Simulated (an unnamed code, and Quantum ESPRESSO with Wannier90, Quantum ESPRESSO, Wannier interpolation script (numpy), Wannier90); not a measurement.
## Do two codes agree on the Hall response of FePt?

Aim: run one cell of FePt through two programs and see how far the Hall conductivities agree.

Method: PBEsol, plane waves, spinors with spin–orbit coupling; Wannier interpolation on the unnamed code's states, and Quantum ESPRESSO with Wannier90.

**What experiment says.** Anomalous Hall conductivity: 1267 S/cm in size; the part that does not scale with the conductivity (intrinsic and side jump) in epitaxial L1₀ films, from K. M. Seemann et al., arXiv:0811.1258 (2008).

Most raw output is cut from this account.

### Step 1. Starting point

The structure is tetragonal, space group P4/mmm (No. 123). The conventional cell has a = 2.724 Å, b = 2.724 Å, c = 3.720 Å, α = 90.00°, β = 90.00°, γ = 90.00°. Nearest to Fe lie 8 Pt at 2.68 Å and 4 Fe at 2.72 Å. Pt has 8 Fe at 2.68 Å and 4 Pt at 2.72 Å nearest. Farther neighbours are not listed.

The cell is taken from the Crystallography Open Database. 

### Step 2. SCF on spinors, the unnamed code

Without spin–orbit coupling the anomalous Hall conductivity of a collinear magnet vanishes, so the run uses two-component states. It also sets the energy scale for the windows of the Wannier step. With the coupling on, the direction of the moments lowers the symmetry and decides which components may be finite. A path through the zone is solved too, as a test for the model.

Starting order: parallel moments, majority spin along (0.00, 0.00, 1.00).

input.yaml reads:

```yaml
crystal:
  lattice:
    - [2.7235, 0.0, 0.0]
    - [0.0, 2.7235, 0.0]
    - [0.0, 0.0, 3.72]
  atoms:
    - { symbol: Fe, position: [0.0, 0.0, 0.0], spin: 2.8, spin_axis: [0.0, 0.0, 1.0] }
    - { symbol: Pt, position: [0.5, 0.5, 0.5] }
kpoints:
  mp_grid: { grid: [8, 8, 6] }
  band_path:
    path:
      - [0.0, 0.0, 0.0]
      - [0.0, 0.5, 0.0]
      - [0.5, 0.5, 0.0]
      - [0.0, 0.0, 0.0]
      - [0.0, 0.0, 0.5]
      - [0.0, 0.5, 0.5]
    npoints: 15
scf:
  occupations: { method: fermi_dirac, width: 0.05 }
  n_extra_bands: 20
  max_iter: 120
hamiltonian:
  xc: pbesol
  pseudopotentials: { kind: nc_fr }
magnetization:
  noncollinear: true
  spin_orbit: true
basis:
  ecutwfc: 980.0
output:
  write_bands: true
  eigenvalues: true
checkpoint:
  write: ck
```

On the command line:

```console
dft run input.yaml --threads 4 --pin off --max-ram 8192MiB --backend cpu --events-out ev --progress --plain --runs-dir out
```

It took 74 s on 4 threads of Arm Neoverse N1, shared host; peak memory 0.77 GiB; 4.8 min of CPU time.

Read from the output:

| Quantity | Value |
| --- | --- |
| Fermi energy | 20.50 eV |
| magnetization | 3.339 μB |

The run ends ferromagnetic, in the typed pattern.

The cutoff lies under the one recommended for these potentials, to save time; total energies need not be converged at it.

### Step 3. The Wannier set

The dense sums are done on a tight-binding model made from this coarse mesh. The frozen window covers the Fermi energy, where the model has to be best; the outer window reaches high to give the trial orbitals states to project on.

Trial orbitals: Fe 4s, Fe 4p, Fe 3d, Pt 6s, Pt 6p and Pt 5d (36 spinor functions). The windows are counted from the Fermi energy of the run before: outer to 43.2 eV above it, frozen to 3.0 eV.

input.yaml, the sections that differ from step 2:

```yaml
kpoints:
  mp_grid: { grid: [8, 8, 6] }
checkpoint:
  read: ck
  post_process_only: true
output:
  wannier:
    kmesh: [5, 5, 4]
    projections:
      - { species: Fe, l: s, shell: 4 }
      - { species: Fe, l: p, shell: 4 }
      - { species: Fe, l: d, shell: 3 }
      - { species: Pt, l: s, shell: 6 }
      - { species: Pt, l: p, shell: 6 }
      - { species: Pt, l: d, shell: 5 }
    seedname: w
    disentanglement:
      window: [10.67, 63.75]
      frozen_window: [10.67, 23.5]
      conv_tol: 1.0e-07
      mix: 0.5
    minimise: true
    conv_tol: 1.0e-05
    max_iter: 1500
    write_tb: true
    ahc: { kmesh: [15, 15, 12], sigma_tolerance_s_per_cm: 25.0 }
# crystal, scf, hamiltonian, magnetization, basis: as in step 2
```

The job ended after 3.2 min (4 threads; peak memory 1.2 GiB; 12 min of CPU time).

Read from the output:

- gauge-invariant spread: 24.89 Å²
- total spread: 31.37 Å²
- line searches of the spread: 39
- subspace iterations: 141
- mean miss of frozen states between mesh points: 0.004617 eV

The run warns that some states missed the solver's threshold; the test on the path below shows whether that reached the model.

### Step 4. Interpolation on dense meshes

The Berry curvature peaks sharply where spin–orbit coupling splits states near the Fermi energy, so the sum is repeated on finer meshes, and a temperature smooths the occupation step.

A script picks the subspace from the projections, lowers the spread by a short descent, and takes spin and orbital operators from the orthonormalised projections. Pairs of states closer than 0.02 eV are damped in the spin and orbital sums (the key broadening serves the optics alone). Meshes are rounded to multiples of the Wannier mesh, and the results are averaged over the point group, which imposes its zeros and equalities. The tops of the windows are set anew from the energies on the Wannier mesh. The key l_leaves_out drops the listed p shells from the orbital operator. Vectors are given as (σ_yz, σ_zx, σ_xy). The axis is that of the majority spin, which the programs print as a positive magnetization (up less down electrons); the magnetic moment of electrons points against their spin, so papers that count along it give the other sign.

berry.in reads:

```
seed = w
model = projections
fermi_energy = 20.50191
temperature = 300
threads = 4
electrons = 18
moments = -0.000 -0.000 2.836  0.000 -0.000 0.369
meshes = 35 35 28  75 75 60  110 110 88
reduce_mesh = true
outer_window = 10.67 63.29
frozen_window = 10.67 23.50
subspace_iterations = 15
spread_steps = 150
start = atomic
l_leaves_out = 2 5  # p shells of the metals
broadening = 0.05
plane = -0.5 -0.0 -0.5  1 0 0  0 0 1
plane_points = 61
node_window = 0.2
node_mesh = 14
tight_binding_limit = true
bands_file = bands.tsv
path = 0 0 0  0 0.5 0  0.5 0.5 0  0 0 0  0 0 0.5  0 0.5 0.5
check_window = 1.5
```

On the command line:

```console
python berry.py berry.in
```

Wall time 5 min (4 threads); peak memory 0.44 GiB; 18 min of CPU time.

Counting electrons on the dense mesh moves the Fermi energy by +60 meV from the typed one; the mesh and smearing of the self-consistent run and the miss of the model all enter. All sums of the script use the moved value.

The model follows the run's bands within 1.5 eV of the Fermi energy to 18 meV r.m.s. and 173 meV at worst, inside the 50 and 400 meV that were set as limits.

On the meshes from coarse to fine the Hall conductivity along the spin axis at 300 K reads -854, -879 and -888 S/cm. The last step changes it by about 1 %, so at the Fermi energy the sum has settled for this model.

On the meshes from coarse to fine the spin Hall component z:xy at 300 K reads 371, 369 and 365 (hbar/e) S/cm. The last step changes it by about 1 %, so at the Fermi energy the sum has settled for this model.

T = 300 K, mesh [110, 110, 88]. Table of anomalous Hall conductivity, xy by shift of the Fermi energy, zero at the neutral filling:

| shift of the Fermi energy (eV) | anomalous Hall conductivity, xy (S/cm) |
| --- | --- |
| -1.50 | -835 |
| -1.40 | -1146 |
| -1.30 | -1301 |
| -1.20 | -1443 |
| -1.10 | -1311 |
| -1.00 | -1815 |
| -0.90 | -1773 |
| -0.80 | -2096 |
| -0.65 | -2185 |
| -0.55 | -2255 |
| -0.45 | -1756 |
| -0.35 | -1384 |
| -0.25 | -1209 |
| -0.15 | -1069 |
| -0.05 | -943 |
| 0.00 | -888 |
| 0.05 | -840 |
| 0.15 | -753 |
| 0.25 | -638 |
| 0.35 | -447 |
| 0.45 | 108 |
| 0.55 | 157 |
| 0.65 | -81.8 |
| 0.80 | -145 |
| 0.90 | 76.8 |
| 1.00 | 498 |
| 1.10 | 1045 |
| 1.20 | 1199 |
| 1.30 | 1161 |
| 1.40 | 1045 |
| 1.50 | 989 |

T = 300 K, mesh [110, 110, 88]. Table of spin Hall conductivity, z:xy by shift of the Fermi energy, zero at the neutral filling:

shift of the Fermi energy (eV), spin Hall conductivity, z:xy ((hbar/e) S/cm) and a bar from the least value:
```
    -1.50        200 
    -1.40        536 ##############
    -1.30        864 ###########################
    -1.20        877 ############################
    -1.10        644 ##################
    -1.00        617 #################
    -0.90        458 ##########
    -0.80        453 ##########
    -0.65        872 ###########################
    -0.55        938 ##############################
    -0.45        938 ##############################
    -0.35        675 ###################
    -0.25        535 ##############
    -0.15        435 ##########
    -0.05        380 #######
     0.00        365 #######
     0.05        354 ######
     0.15        347 ######
     0.25        352 ######
     0.35        364 #######
     0.45        406 ########
     0.55        432 #########
     0.65        426 #########
     0.80        450 ##########
     0.90        600 ################
     1.00        692 ####################
     1.10        715 #####################
     1.20        742 ######################
     1.30        749 ######################
     1.40        754 #######################
     1.50        850 ##########################
```

### Step 5. SCF on spinors, Quantum ESPRESSO

The second program starts from the same cell and the same pattern of moments (typed as fractions of the valence charge, somewhat larger).

Starting order: parallel moments, majority spin along (0.00, 0.00, 1.00).

scf.in reads:

```
&control
  calculation = 'scf', prefix = 'w', outdir = './tmp', pseudo_dir = './pseudo'
/
&system
  ibrav = 0, nat = 2, ntyp = 2
  ecutwfc = 77
  occupations = 'smearing', smearing = 'fd', degauss = 0.003675
  nbnd = 55
  noncolin = .true., lspinorb = .true.
  starting_magnetization(1) = 0.262, angle1(1) = 0.0000, angle2(1) = 0.0000
/
&electrons
  conv_thr = 1e-09, mixing_beta = 0.4, mixing_mode = 'plain', electron_maxstep = 100
/
CELL_PARAMETERS angstrom
 2.72350000 0.00000000 0.00000000
 0.00000000 2.72350000 0.00000000
 0.00000000 0.00000000 3.72000000
ATOMIC_SPECIES
 Fe 1.0 Fe.upf
 Pt 1.0 Pt.upf
ATOMIC_POSITIONS crystal
 Fe 0.00000000 0.00000000 0.00000000
 Pt 0.50000000 0.50000000 0.50000000
K_POINTS automatic
 8 8 6 0 0 0
```

On the command line:

```console
OMP_NUM_THREADS=1 mpirun -n 4 pw.x -nk 4 -in scf.in > scf.out
```

Read from the output:

- Fermi energy: 20.50 eV
- magnetization: 0, 0, 3.34 μB
- absolute magnetization: 3.49 μB

The run ends ferromagnetic, in the typed pattern.

### Step 6. Non-self-consistent run

This interface needs every point of a uniform mesh, without symmetry, and many empty states for the outer window.

nscf.in reads:

```
&control
  calculation = 'nscf', prefix = 'w', outdir = './tmp', pseudo_dir = './pseudo', verbosity = 'low'
/
&system
  ibrav = 0, nat = 2, ntyp = 2
  ecutwfc = 77
  occupations = 'smearing', smearing = 'fd', degauss = 0.003675
  nbnd = 90
  noncolin = .true., lspinorb = .true.
  starting_magnetization(1) = 0.262, angle1(1) = 0.0000, angle2(1) = 0.0000
  nosym = .true., noinv = .true.
/
&electrons
  conv_thr = 1e-09, mixing_beta = 0.4, mixing_mode = 'plain', electron_maxstep = 100, diago_full_acc = .true.
/
CELL_PARAMETERS angstrom
 2.72350000 0.00000000 0.00000000
 0.00000000 2.72350000 0.00000000
 0.00000000 0.00000000 3.72000000
ATOMIC_SPECIES
 Fe 1.0 Fe.upf
 Pt 1.0 Pt.upf
ATOMIC_POSITIONS crystal
 Fe 0.00000000 0.00000000 0.00000000
 Pt 0.50000000 0.50000000 0.50000000
K_POINTS crystal
100
 0.0000000000 0.0000000000 0.0000000000 0.01000000
 0.0000000000 0.0000000000 0.2500000000 0.01000000
 0.0000000000 0.0000000000 0.5000000000 0.01000000
 ... (the rest of the uniform mesh)
```

On the command line:

```console
OMP_NUM_THREADS=1 mpirun -n 4 pw.x -nk 4 -in nscf.in > nscf.out
```

### Step 7. The interface to Wannier90

Overlaps between neighbouring points give spreads and the position operator; the spin matrices serve the spin current.

pw2wan.in reads:

```
&inputpp
  outdir = './tmp', prefix = 'w', seedname = 'w'
  write_mmn = .true., write_amn = .true., write_spn = .true., spn_formatted = .true.
/
```

On the command line:

```console
OMP_NUM_THREADS=1 mpirun -n 4 pw2wannier90.x -in pw2wan.in > pw2wannier90.out
```

### Step 8. Subspace and localisation

Wannier90 first disentangles the subspace, then fixes the gauge.

w.win reads:

```
num_wann = 36
num_bands = 74
exclude_bands = 1-16
dis_win_max = 65.2
dis_froz_max = 23.5
dis_num_iter = 200
dis_conv_tol = 1e-7
dis_mix_ratio = 0.8
num_iter = 200
conv_tol = 1e-6
conv_window = 4
num_print_cycles = 50
guiding_centres = true
spinors = true
spn_formatted = true
write_u_matrices = true
begin projections
f=0.000000,0.000000,0.000000:s;p;d
f=0.500000,0.500000,0.500000:s;p;d
end projections
begin unit_cell_cart
ang
 2.72350000 0.00000000 0.00000000
 0.00000000 2.72350000 0.00000000
 0.00000000 0.00000000 3.72000000
end unit_cell_cart
begin atoms_frac
Fe 0.00000000 0.00000000 0.00000000
Pt 0.50000000 0.50000000 0.50000000
end atoms_frac
mp_grid = 5 5 4
begin kpoints
 0.0000000000 0.0000000000 0.0000000000
 0.0000000000 0.0000000000 0.2500000000
 0.0000000000 0.0000000000 0.5000000000
 ... (the rest of the uniform mesh)
end kpoints
```

On the command line:

```console
OMP_NUM_THREADS=1 mpirun -n 4 wannier90.x w > wannier90.out
```

Numbers from this step:

```yaml
gauge_invariant_spread: 24.07 Å²
diagonal_spread: 0.006238 Å²
off_diagonal_spread: 6.129 Å²
total_spread: 30.21 Å²
```

Interpolated by postw90 (geninterp) along a path through the zone, the model misses the run's bands near the Fermi energy by 17 meV r.m.s. (124 meV at most).

### Step 9. Interpolation on dense meshes

The same sums are made on Wannier90's model.

A script takes Wannier90's subspace and gauge as they are, with no iterations of its own, and reads the exact spin matrices. Pairs of states closer than 0.02 eV are damped in the spin and orbital sums (the key broadening serves the optics alone). Meshes are rounded to multiples of the Wannier mesh, and the results are averaged over the point group, which imposes its zeros and equalities. The key l_leaves_out drops the listed p shells from the orbital operator. Vectors are given as (σ_yz, σ_zx, σ_xy). The axis is that of the majority spin, which the programs print as a positive magnetization (up less down electrons); the magnetic moment of electrons points against their spin, so papers that count along it give the other sign.

berry.in reads:

```
seed = w
model = wannier90
reduce_mesh = true
fermi_energy = 20.50215
temperature = 300
threads = 4
electrons = 18
moments = -0.000 -0.000 2.995  -0.000 0.000 0.395
meshes = 35 35 28  75 75 60  110 110 88
outer_window = 10.62 65.2
frozen_window = 10.62 23.5
l_leaves_out = 2 5  # p shells of the metals
broadening = 0.1
plane = -0.5 -0.5 -0.0  1 0 0  0 1 0
plane_points = 61
node_window = 0.2
node_mesh = 14
```

On the command line:

```console
python berry.py berry.in
```

Run time: 4.3 min. Hardware: 4 threads; peak memory 0.45 GiB; 16 min of CPU time.

Counting electrons on the dense mesh moves the Fermi energy by +53 meV from the typed one; the mesh and smearing of the self-consistent run and the miss of the model all enter. All sums of the script use the moved value.

The model follows the run's bands within 1.5 eV of the Fermi energy to 17 meV r.m.s. and 124 meV at worst, inside the 50 and 400 meV that were set as limits.

On the meshes from coarse to fine the Hall conductivity along the spin axis at 300 K reads -847, -859 and -863 S/cm. The last step changes it by under 1 %, so at the Fermi energy the sum has settled for this model.

On the meshes from coarse to fine the spin Hall component z:xy at 300 K reads 353, 353 and 348 (hbar/e) S/cm. The last step changes it by about 1 %, so at the Fermi energy the sum has settled for this model.

### Step 10. Side by side

Potentials: norm-conserving in the unnamed code, norm-conserving in Quantum ESPRESSO (the same PseudoDojo files). Cutoffs 980 and 1047.6 eV, self-consistent meshes 8×8×6 and 8×8×6, smearing 0.05 and 0.05 eV.

| quantity | unnamed code | Quantum ESPRESSO |
| --- | --- | --- |
| Hall conductivity along the spin axis (S/cm) | -888 | -863 |
| spin Hall conductivity ((hbar/e) S/cm) | 365 | 348 |
| miss along the path near the Fermi energy, r.m.s. (eV) | 0.01789 | 0.0166 |

The runs together. The anomalous Hall conductivity by shift of the Fermi energy, zero at the neutral filling:

| shift of the Fermi energy (eV) | unnamed code (S/cm) | Quantum ESPRESSO (S/cm) |
| --- | --- | --- |
| -1.50 | -835 | -834 |
| -1.40 | -1146 | -1197 |
| -1.30 | -1301 | -1294 |
| -1.20 | -1443 | -1445 |
| -1.10 | -1311 | -1327 |
| -1.00 | -1815 | -1563 |
| -0.90 | -1773 | -1669 |
| -0.80 | -2096 | -2059 |
| -0.65 | -2185 | -2257 |
| -0.55 | -2255 | -2376 |
| -0.45 | -1756 | -1846 |
| -0.35 | -1384 | -1399 |
| -0.25 | -1209 | -1175 |
| -0.15 | -1069 | -1065 |
| -0.05 | -943 | -921 |
| 0.00 | -888 | -863 |
| 0.05 | -840 | -813 |
| 0.15 | -753 | -732 |
| 0.25 | -638 | -619 |
| 0.35 | -447 | -370 |
| 0.45 | 108 | 166 |
| 0.55 | 157 | 239 |
| 0.65 | -81.8 | -88.4 |
| 0.80 | -145 | -116 |
| 0.90 | 76.8 | -24.8 |
| 1.00 | 498 | 397 |
| 1.10 | 1045 | 915 |
| 1.20 | 1199 | 1102 |
| 1.30 | 1161 | 1100 |
| 1.40 | 1045 | 1004 |
| 1.50 | 989 | 1037 |

### Step 11. By hand

The volume an atom is 13.80 Å³, and its cube root, d = 2.40 Å, serves as a length scale. One conductance quantum over that length gives (e²/h)/d = 3.874×10⁻⁵ S / 2.40×10⁻⁸ cm = 1614 S/cm. The computed -863 S/cm is -0.53 of that. For a sample with a resistivity of 50 μΩ cm (σ = 2×10⁴ S/cm, a value assumed for the example) the Hall angle would be -863/20000 = -4.3 %.

### Step 12. Results

* Hall conductivity along the spin axis, the unnamed code: -888 S/cm
* Hall conductivity along the spin axis, Quantum ESPRESSO: -863 S/cm
* spin Hall conductivity, the unnamed code: 365 (hbar/e) S/cm
* spin Hall conductivity, Quantum ESPRESSO: 348 (hbar/e) S/cm

In words: The Hall conductivities, -888 and -863, differ by 2.8 % of the larger. The spin Hall conductivities, 365 and 348, differ by 4.7 % of the larger. A shift of the Fermi energy by ±0.1 eV moves the largest component of the unnamed-code model between -1006 and -799 S/cm. Leaving out the off-diagonal position elements (the tight-binding limit) moves the Hall vector by 1.2 %. Over the scan the two curves (xy) lie furthest apart at a shift of -1.00 eV (-1815 against -1563), which is 11 % of the larger curve's peak. Both models are summed by one script on like meshes, so this tests the states and the Wannier functions, not the sum. The spin operators differ too: projected for the unnamed code, exact for Quantum ESPRESSO. postw90, at 0 K, on coarse meshes and at the typed Fermi energy (-53 meV from the one used above), gives a Hall vector of (-7, -3, -810) S/cm on 25×25×20; sums at 0 K on such meshes scatter, so these are rough checks. The self-consistent runs give net moments of 3.34 and 3.34 μB a cell. In the results only the spin Hall component with the spin along the moments is given; where spin–orbit splittings are small, it also hangs on the damping of close pairs (0.02 eV here). Only the intrinsic part is computed; wherever there are carriers, scattering adds side-jump and skew parts of either sign. The typed magnetic state was kept.

Computed beside measured (sizes):

| run | computed (S/cm) | measured | ratio |
| --- | --- | --- | --- |
| unnamed code | 888 | 1267 | 0.70 |
| Quantum ESPRESSO | 863 | 1267 | 0.68 |

Verdict: The last run gives 0.68 of the measured value, the right size but not more. The cited paper computes 818 S/cm itself, close to the value here, so the miss is not peculiar to this run. The measured part still holds the side jump, and samples differ; the intrinsic part is sensitive to where the functional puts states near the Fermi energy.

[Logs and program files are shortened in this print: banners, set-up blocks, solver, clock and traceback lines can be left out without a mark of their own.]

[Logs are printed without paths, hosts, clocks, repeated set-up lines and the standing remarks that a program may print on its own settings, such as how far it seeks lower states.]

[Hosts, paths, dates, database ids (printed as entryN), source tags and the programs' standing remarks are cut or masked in the printed files.]

[Where a cell is said to come from a database of computed structures, the database is the Materials Project.]

[Lattice constants of own cells that a recipe calls measured were typed without a cited source.]

[This study's Quantum ESPRESSO runs used version 7.5.]
